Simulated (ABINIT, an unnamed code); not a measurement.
An input for ABINIT 10.8.3.22 (patched build) (CaF2 (Fluorite)):

```
acell 3*1.0 Angstrom
rprim 
  0.000000000000 2.731000000000 2.731000000000
  2.731000000000 0.000000000000 2.731000000000
  2.731000000000 2.731000000000 -0.000000000000
ntypat 2
znucl 20 9
natom 3
typat 1 2 2
xred 
  0.000000000000 0.000000000000 0.000000000000
  0.250000000000 0.250000000000 0.250000000000
  0.750000000000 0.750000000000 0.750000000000
pp_dirpath "pseudos"
pseudos "Ca.upf, F.upf"
ecut 36
ngkpt 4 4 4
nshiftk 1
shiftk 0 0 0
kptopt 1
chksymbreak 0
iscf -2
irdden 1
istwfk *1
nband 84
nbdbuf 6
tolwfr 1e-09
nstep 60
prtvol 0
indata_prefix "in"
outdata_prefix "out"
tmpdata_prefix "tmp"
```

```sh
abinit run.abi > log
```

Question: Estimate wall time and host memory on 1 MPI rank of Arm Neoverse V2, shared host.

It took 39 s; on shared hardware allow 19 s to 78 s. Peak host memory was 0.09 GiB.

[Paths, hosts, dates, memory and timing lines, banners, echoed tables and standing remarks are left out of the program output.]

[Logs are printed without paths, hosts, clocks, repeated set-up lines and the standing remarks that a program may print on its own settings, such as how far it seeks lower states.]

[Runs of the session that timed out or met a known fault of the program may be left out.]

[Hosts, paths, dates, database ids (printed as entryN), source tags and the programs' standing remarks are cut or masked in the printed files.]

[G0W0 gaps are taken among the corrected bands and points alone; a level outside them can change the order at an edge.]

[Where the unnamed code stands beside ABINIT at settings called matched, ABINIT's density can come from a denser mesh and the files from another edition; pairs whose starting gaps differed by over 0.03 eV were left out, so agreement reads better than it is.]
